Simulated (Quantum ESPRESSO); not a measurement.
# Energy of a fixed spin moment in FePt from the difference of the two Fermi levels

Ordered tetragonal FePt is a material for magnetic recording, and models of how its moments shrink on heating need the energy as a function of the moment. A fixed-spin-moment calculation gives this energy directly. It also gives two Fermi levels, one for each spin, and these contain the slope of the same curve. Integrating the slope therefore checks the energies, and shows whether the series has stayed on one continuous solution.

## From two Fermi levels to a slope

Let f_iσ be the occupation of level i with spin σ. Janak's theorem states that, at self-consistency, the total energy changes with an occupation by the level's own energy:

∂E_tot/∂f_iσ = ε_iσ

Smeared occupations add an entropy-like term g(f_iσ) for each level. The quantity made stationary is then the free energy

E = E_tot + Σ g(f_iσ)

and E has this meaning from here on. With N↑ and N↓ held separately, each channel has its own Lagrange multiplier, which is its Fermi level:

ε_iσ + g′(f_iσ) = E_Fσ

The left side is ∂E/∂f_iσ, and it is the same for all levels of one spin. Summing over the changes of occupation gives

dE = E_F↑ dN↑ + E_F↓ dN↓

Let M = N↑ − N↓ be the spin moment in units of μ_B. At fixed electron number N,

N↑ = (N + M)/2, N↓ = (N − M)/2

so that dN↑ = dM/2 and dN↓ = −dM/2. Hence

h(M) ≡ dE/dM = (E_F↑ − E_F↓)/2

This requires separate spin channels, and so neglects spin-orbit coupling. That coupling is strong on Pt and is the source of the compound's magnetic anisotropy, about which this calculation says nothing.

In a field B the quantity to make stationary is E(M) − μ_B B M, which gives

μ_B B = h(M)

The balance is stable only where h rises with M.

At M = 0 the two channels are identical, so h(0) = 0. Integration from there gives

E(M) − E(0) = ∫₀ᴹ h(M′) dM′

## Integrating from five points

Over one interval of width δM, write h = a₀ + a₁x + a₂x² about the midpoint. The exact integral is a₀δM + a₂δM³/12, while the trapezoid gives a₀δM + a₂δM³/4. The excess is a₂δM³/6 per interval. Since the number of intervals grows as 1/δM, the total error is of order δM². For four intervals

E_T = δM [h₀/2 + h₁ + h₂ + h₃ + h₄/2]

Using every second point doubles the step and makes the leading error four times as large. It is removed by adding

δ_T = (E_T − E_T,2)/3

Inserting the two sums gives Simpson's rule:

E_S = (δM/3) [h₀ + 4h₁ + 2h₂ + 4h₃ + h₄]

For a pair of intervals, Simpson's rule integrates terms up to x³ exactly. A term a₄x⁴ gives 2a₄δM⁵/3 instead of 2a₄δM⁵/5, an excess of 4a₄δM⁵/15 per pair and an error of order δM⁴ in total. The fourth difference of five successive values is 24a₄δM⁴, so the excess for two pairs is δM/45 times that difference.

## The series for FePt

The starting structure came from the Crystallography Open Database. The cell is the measured one and was not relaxed.

| quantity | symbol | value | unit | origin |
| --- | --- | --- | --- | --- |
| step of the moment | δM | 0.5653 | μB | set in the calculation |

Constants: μ_B = 5.7884×10⁻⁵ eV/T.

Difference of the Fermi levels, up less down, against the fixed moment per cell (computed: Quantum ESPRESSO, PBEsol, k mesh 10×10×10, total moment held fixed by two Fermi levels, smearing 0.1 eV):

| point | M (μB) | E_F↑ − E_F↓ (meV) |
| --- | --- | --- |
| 0 | 0 | 0 |
| 1 | 0.5650 | −221.9 |
| 2 | 1.131 | −435.2 |
| 3 | 1.696 | −624.1 |
| 4 | 2.261 | −692.9 |

The moments in the table are rounded; the step is one quarter of the last moment.

The difference of the Fermi levels is not the exchange splitting. It is the difference that filling rigid bands would require, less the exchange splitting. Its negative sign means that exchange wins: the unpolarised state is unstable and the moment grows by itself. At a free solution the difference vanishes. It has not done so at the fourth moment, so the energy sought here is only part of the energy gained by magnetisation.

**Field at the fourth moment.** With meV converted to eV,

B₄ = (−692.9)/2 × 10⁻³ eV / (5.7884×10⁻⁵ eV/T) = −5985 T

The field opposes the moment and is far beyond any laboratory magnet. From each tabulated point to the next h falls, so over most of this range a field would balance the moment without holding it stably; the constraint does the holding. The full calculation, continued to larger moments, shows h rising again beyond the fourth moment, which therefore lies close to the minimum of h, where stable balance begins.

**Trapezoid rule.** The halves in h are taken outside the bracket, and h₀ = 0:

E_T = (0.5653/2) × [−221.9 − 435.2 − 624.1 − 692.9/2] = −460.1 meV

**Every second point.**

E_T,2 = 2 × (0.5653/2) × [−435.2 − 692.9/2] = −441.9 meV

**Correction from the two steps.**

δ_T = [−460.1 − (−441.9)]/3 = −6.07 meV

**Simpson's rule.**

E_S = (0.5653/3) × [4 × (−221.9) + 2 × (−435.2) + 4 × (−624.1) − 692.9]/2 = −466.1 meV

Adding δ_T to E_T gives the same value within the rounding of the last digit.

| quantity | estimate | reference | unit | estimate less reference |
| --- | --- | --- | --- | --- |
| free energy at the last moment less that at zero, trapezoid | −460.1 | −465.8 (a) | meV | +5.7 (+1.2 %) |
| free energy at the last moment less that at zero, Simpson | −466.1 | −465.8 (a) | meV | −0.30 (−0.1 %) |

(a) Full calculation: Quantum ESPRESSO, PBEsol, k mesh 10×10×10, difference of self-consistent free energies, smearing 0.1 eV.

## What the agreement shows

The reference is a difference of computed free energies at the same level of theory. The comparison therefore tests the identity and the integration, not PBEsol or the magnetic state of the real compound. Free energies are the right partner: the theorem does not hold for energies extrapolated to zero smearing.

The trapezoid value lies 5.7 meV too high. The derivation accounts for both sign and size: h curves upward, so the chords lie above it, and the halved-step estimate gives a correction of about 6 meV.

Simpson's value differs from the reference by 0.3 meV. The five tabulated Fermi-level differences have a fourth difference of about 80 meV, so that of h is about 40 meV. The error formula then gives an excess of roughly half a meV. Its sign is not borne out: Simpson's value lies below the reference, not above it. The formula therefore serves as a scale and not as a correction, because the bend is concentrated near the last interval and five points resolve it poorly. The miss is no larger than that scale. The full calculation shows that the bend is the approach to the minimum of h near the fourth moment.

The Fermi levels alone thus recover the energy at the fourth moment to within about 1 meV. The identity would fail across a jump to another branch, such as one with a different pattern of site moments. The agreement argues against an energy jump much larger than 1 meV in this series.

## A neighbouring quantity

The same law gives the free moment: it lies where the difference of the Fermi levels returns to zero with h rising. In the full calculation, continued to larger moments, h changes sign between about 2.8 and 3.4 μ_B, and an unconstrained run at the same smearing gives a moment within this interval. The two are thus consistent with one magnetic solution.

Measured cost of this study's runs, whether or not they are used above (Quantum ESPRESSO's pw.x, SCF, PBEsol, spin-polarised, FePt, 2 atoms, k-mesh 10×10×10, cutoff 544.2 eV): 10 runs, 65 s to 1.8 min each, on 2 MPI ranks of Intel Xeon Platinum 8259CL at 2.50GHz (Skylake/Cascade Lake), shared host.

[This study's Quantum ESPRESSO runs used version 7.5.]
